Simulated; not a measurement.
# B2Ru (Pmmn): electron–phonon coupling and resistivity

Question: is the lattice of B2Ru (Pmmn) stable, and if so, what are its coupling constant and resistivity?

Program: an electronic-structure code. Level of theory: DFT PBEsol, scalar-relativistic, plane waves, PAW; PAW set soft_1. Results are calculated unless marked as measured.

**What experiment says.**

“Possible multigap Type-I superconductivity in the layered Boride RuB2” (2017, arxiv:1709.06954) reports for RuB2, by low-temperature heat capacity (arc-melted polycrystal): Sommerfeld coefficient γ (normal-state electronic specific heat coefficient, 250 Oe data) 1.65 ± 0.02 mJ/(mol K²).

Report form: the programs' logs are mostly left out.

## 1. The starting structure

The structure is orthorhombic, space group Pmmn (No. 59). The conventional cell has a = 2.865 Å, b = 4.645 Å, c = 4.045 Å, α = 90.00°, β = 90.00°, γ = 90.00°. Nearest to B lie 3 B at 1.77 to 1.90 Å and 4 Ru at 2.16 to 2.25 Å. Nearest to Ru lie 8 B at 2.16 to 2.25 Å. Farther neighbours are not listed.

## 2. Relaxing cell and atoms

The structure is brought to rest under this functional.

Input file input.yaml:

```yaml
crystal:
  lattice:
    - [2.865, 0.0, 0.0]
    - [0.0, 4.645, 0.0]
    - [0.0, 0.0, 4.045]
  atoms:
    - { symbol: B, position: [0.0, 0.809, 0.361] }
    - { symbol: B, position: [0.0, 0.191, 0.361] }
    - { symbol: B, position: [0.5, 0.309, 0.639] }
    - { symbol: B, position: [0.5, 0.691, 0.639] }
    - { symbol: Ru, position: [0.0, 0.0, 0.8492] }
    - { symbol: Ru, position: [0.5, 0.5, 0.1508] }
kpoints:
  mp_grid: { grid: [8, 6, 6] }
hamiltonian:
  xc: pbesol
  pseudopotentials: { kind: paw, paw: { folder: soft_1 }, xc_functional: pbe }
scf:
  occupations: { method: gaussian, width: 0.1 }
output:
  forces: true
  stress: true
  eigenvalues: true
relax:
  adjacent_minimum: "off"
  f_tol: 0.005
  max_steps: 80
  cell: { stress_tol: 0.05 }
```

Run with:

```
$ dft run input.yaml --threads 16 --pin off --max-ram 92160MiB --backend cuda --events-out ev --progress --plain --runs-dir out --max-vram 78GiB
```

Wall time 8.7 s (1 × NVIDIA GB200 with 16 threads of Arm Neoverse V2, shared host); peak memory 1.1 GiB.

The steps of the relaxation:

```csv
step,energy less that of the first step (eV),largest force component (eV/Å),pressure (GPa),volume (Å³)
1,0.0000,0.5088,-4.65,53.83
2,-0.0287,0.3157,-0.20,53.06
3,-0.0397,0.0817,0.54,52.96
4,-0.0410,0.0321,0.03,53.03
5,-0.0410,0.0078,-0.07,53.07
6,-0.0411,0.0001,0.00,53.05
7*,-0.0398,0.0005,-0.01,53.05
```

Relaxation steps marked * repeat the geometry before them on a plane-wave basis chosen anew for their cell, so energy and pressure can jump there.

Forces are held to the 8 operations that the run works with; a distortion that breaks them can't arise in this run.

```csv
"conventional cell, symmetrised",before,after,change
a (Å),2.865,2.855,-0.3 %
b (Å),4.645,4.619,-0.6 %
c (Å),4.045,4.023,-0.6 %
volume (Å³/atom),8.97,8.84,-1.5 %
```

The atoms that moved most (Å, as changes of fractional coordinates times the final cell):

```
atom     dx      dy      dz  length
  B1  0.000  -0.027   0.007   0.028
  B2  0.000   0.027   0.007   0.028
  B3  0.000  -0.027  -0.007   0.028
  B4  0.000   0.027  -0.007   0.028
```

The relaxed structure:

```xyz
6
Lattice="2.8552 0.0000 0.0000 0.0000 4.6189 0.0000 0.0000 0.0000 4.0226" Properties=species:S:1:pos:R:3 pbc="T T T"
B     0.0000    3.7097    1.4592
B     0.0000    0.9092    1.4592
B     1.4276    1.4002    2.5633
B     1.4276    3.2186    2.5633
Ru    0.0000    0.0000    3.4156
Ru    1.4276    2.3094    0.6070
```

Numbers from this step:

```yaml
pressure: -0.01238 GPa
volume_per_atom: 8.842 Å³/atom
metallic_on_mesh: yes
gap_on_the_k_mesh: 0 eV
```

The largest force is now 4.5e-4 eV/Å and the largest stress component 0.020 GPa.

## 3. Tight relaxation

Residual forces and stress shift phonon frequencies, so the cell is relaxed again, with tight thresholds and the mesh and smearing of this input.

Input file input.yaml:

```yaml
crystal:
  lattice:
    - [2.8552459026, 0.0, 0.0]
    - [0.0, 4.6188912933, 0.0]
    - [0.0, 0.0, 4.0225534629]
  atoms:
    - { symbol: B, position: [0.0, 0.8031557777, 0.3627634379] }
    - { symbol: B, position: [0.0, 0.1968442223, 0.3627634379] }
    - { symbol: B, position: [0.5, 0.3031557777, 0.6372365621] }
    - { symbol: B, position: [0.5, 0.6968442223, 0.6372365621] }
    - { symbol: Ru, position: [0.0, 0.0, 0.8491075583] }
    - { symbol: Ru, position: [0.5, 0.5, 0.1508924417] }
kpoints:
  mp_grid: { grid: [10, 6, 8] }
hamiltonian:
  xc: pbesol
  pseudopotentials: { kind: paw, paw: { folder: soft_1 }, xc_functional: pbe }
scf:
  occupations: { method: methfessel_paxton, width: 0.2 }
output:
  forces: true
  stress: true
  eigenvalues: true
relax:
  adjacent_minimum: "off"
  f_tol: 0.001
  max_steps: 60
  cell: { stress_tol: 0.01 }
```

It took 11 s on 1 × NVIDIA GB200 with 16 threads; peak memory 1.1 GiB.

Relaxation path:

| step | energy less that of the first step (eV) | largest force component (eV/Å) | pressure (GPa) | volume (Å³) |
| --- | --- | --- | --- | --- |
| 1 | 0.0000 | 0.0444 | 0.01 | 53.05 |
| 2 | -0.0004 | 0.0363 | -0.02 | 53.06 |
| 3 | -0.0006 | 0.0124 | 0.04 | 53.05 |
| 4 | -0.0006 | 0.0013 | 0.00 | 53.05 |
| 5 | -0.0006 | 0.0003 | 0.00 | 53.05 |
| 6 | -0.0006 | 0.0003 | 0.00 | 53.05 |
| 7 | -0.0006 | 0.0001 | 0.00 | 53.05 |
| 8 | -0.0006 | 0.0001 | 0.00 | 53.05 |

The log counts 2 steps on a newly chosen plane-wave basis, not all of them marked here; energy and pressure can jump at such steps.

```
conventional cell, symmetrised  before  after  change
                         a (Å)   2.855  2.851  -0.2 %
                         b (Å)   4.619  4.625  +0.1 %
                         c (Å)   4.023  4.024  +0.0 %
              volume (Å³/atom)    8.84   8.84  +0.0 %
```

This step gave:

* pressure: -7.05e-4 GPa

The largest force is now 7.0e-5 eV/Å and the largest stress component 0.0026 GPa, small enough for phonons.

## 4. Resistivity: q 3×2×2, k 9×6×8, scattering 16×8×12

Phonons, couplings and the Boltzmann equation in one run.

Input file input.yaml:

```yaml
crystal:
  lattice:
    - [2.8505843836, 0.0, 0.0]
    - [0.0, 4.624694523, 0.0]
    - [0.0, 0.0, 4.0242994684]
  atoms:
    - { symbol: B, position: [0.0, 0.8040083405, 0.3624652217] }
    - { symbol: B, position: [0.0, 0.1959916595, 0.3624652217] }
    - { symbol: B, position: [0.5, 0.3040083405, 0.6375347783] }
    - { symbol: B, position: [0.5, 0.6959916595, 0.6375347783] }
    - { symbol: Ru, position: [0.0, 0.0, 0.8484987943] }
    - { symbol: Ru, position: [0.5, 0.5, 0.1515012057] }
kpoints:
  mp_grid: { grid: [9, 6, 8] }
hamiltonian:
  xc: pbesol
  pseudopotentials: { kind: paw, paw: { folder: soft_1 }, xc_functional: pbe }
scf:
  occupations: { method: methfessel_paxton, width: 0.2 }
output:
  eigenvalues: true
phonons:
  method: dfpt
  qmesh: [3, 2, 2]
  temperatures: { t_max: 1000, t_step: 50 }
  qpath:
    path:
      - [[0.0, 0.0, 0.0], [0.5, 0.0, 0.0], [0.5, 0.5, 0.0], [0.0, 0.5, 0.0], [0.0, 0.0, 0.0], [0.0, 0.0, 0.5], [0.5, 0.0, 0.5], [0.5, 0.5, 0.5], [0.0, 0.5, 0.5], [0.0, 0.0, 0.5]]
      - [[0.5, 0.0, 0.0], [0.5, 0.0, 0.5]]
    npoints: 6
  electrical_resistivity:
    mesh: [16, 8, 12]
    temperatures: [20.0, 50.0, 80.0, 100.0, 150.0, 200.0, 273.0, 300.0, 400.0, 500.0, 600.0, 800.0]
  superconductivity: { mesh: [16, 8, 12] }
```

Elapsed: 78 s, on 1 × NVIDIA GB200 with 16 threads; peak memory 3 GiB; 9.7 min of CPU time.

This step gave:

- zero-point energy: 0.5341 eV/cell
- share of imaginary modes in the plain interpolation between solved wavevectors: 0
- highest frequency, solved or plainly interpolated: 840.5 cm⁻¹
- Debye temperature (second moment): 974 K
- resistivity at 300 K: 30.26 μΩ cm, mean of the axes
- coupling constant λ: 0.389
- density of states at the Fermi level: 0.6052 states/eV a spin and cell
- log mean phonon energy ħω_log: 30.37 meV
- transport coupling constant λ_tr: 0.3384, 0.4555, 0.4341 (xx, yy, zz)
- Drude plasma energy: 3.388, 3.794, 3.432 eV (xx, yy, zz)
- resistivity times mean free path: 22.28, 15.73, 20.33 × 10⁻¹⁶ Ω m² (xx, yy, zz)
- second-moment phonon energy ħω₂: 44.34 meV

The Eliashberg function α²F has structure finer than the step of the table below, so its rows give means over 2.5 meV, whole bins alone (the curve runs from 0.407 to 104 meV). Peaks (meV: height): α²F 25.65: 0.251, 27.27: 0.240, 32.97: 0.214, 66.36: 0.105, 83.45: 0.343, 85.08: 0.388, 89.15: 0.167; α²F tr 24.02: 0.294, 25.65: 0.282, 27.27: 0.242, 32.97: 0.228, 66.36: 0.0888, 76.94: 0.0615, 85.08: 0.315.

Table of Eliashberg function α²F by phonon energy; means over each step:

```csv
phonon energy (meV),α²F,α²F tr
2.5,9.5e-5,2.1e-5
5.0,8.2e-4,4.3e-4
7.5,0.00285,0.00220
10.0,0.0100,0.0108
12.5,0.0256,0.0307
15.0,0.0437,0.0532
17.5,0.103,0.117
20.0,0.179,0.212
22.5,0.218,0.265
25.0,0.223,0.259
27.5,0.205,0.204
30.0,0.151,0.142
32.5,0.148,0.152
35.0,0.0491,0.0522
37.5,2.9e-4,8.0e-5
40.0,0,0
42.5,0,0
45.0,0,0
47.5,0,0
50.0,1.2e-4,1.7e-4
52.5,0.0198,0.0224
55.0,0.0519,0.0404
57.5,0.0614,0.0515
60.0,0.0422,0.0318
62.5,0.0359,0.0227
65.0,0.0623,0.0482
67.5,0.0753,0.0631
70.0,0.0195,0.0189
72.5,0.0408,0.0406
75.0,0.0515,0.0541
77.5,0.0605,0.0524
80.0,0.0287,0.0281
82.5,0.214,0.195
85.0,0.322,0.276
87.5,0.174,0.147
90.0,0.119,0.0913
92.5,0.0656,0.0600
95.0,0.0272,0.0236
97.5,0.0152,0.0150
100.0,0.0117,0.0137
102.5,0.00725,0.00758
```

By its own test the run is not converged in the mesh. λ = 0.389 and 30.3 μΩ cm at 300 K. The run's own test puts 123 % between its two finest meshes on the component of the resistivity at 300 K that moves most, so it is not converged. By the run's own test λ moves by 9 % between its two finest scattering meshes.

[end of part 1 of 2]

[Logs are printed without paths, hosts, clocks, repeated set-up lines and the standing remarks that a program may print on its own settings, such as how far it seeks lower states.]

[Hosts, paths, dates, database ids (printed as entryN), source tags and the programs' standing remarks are cut or masked in the printed files.]
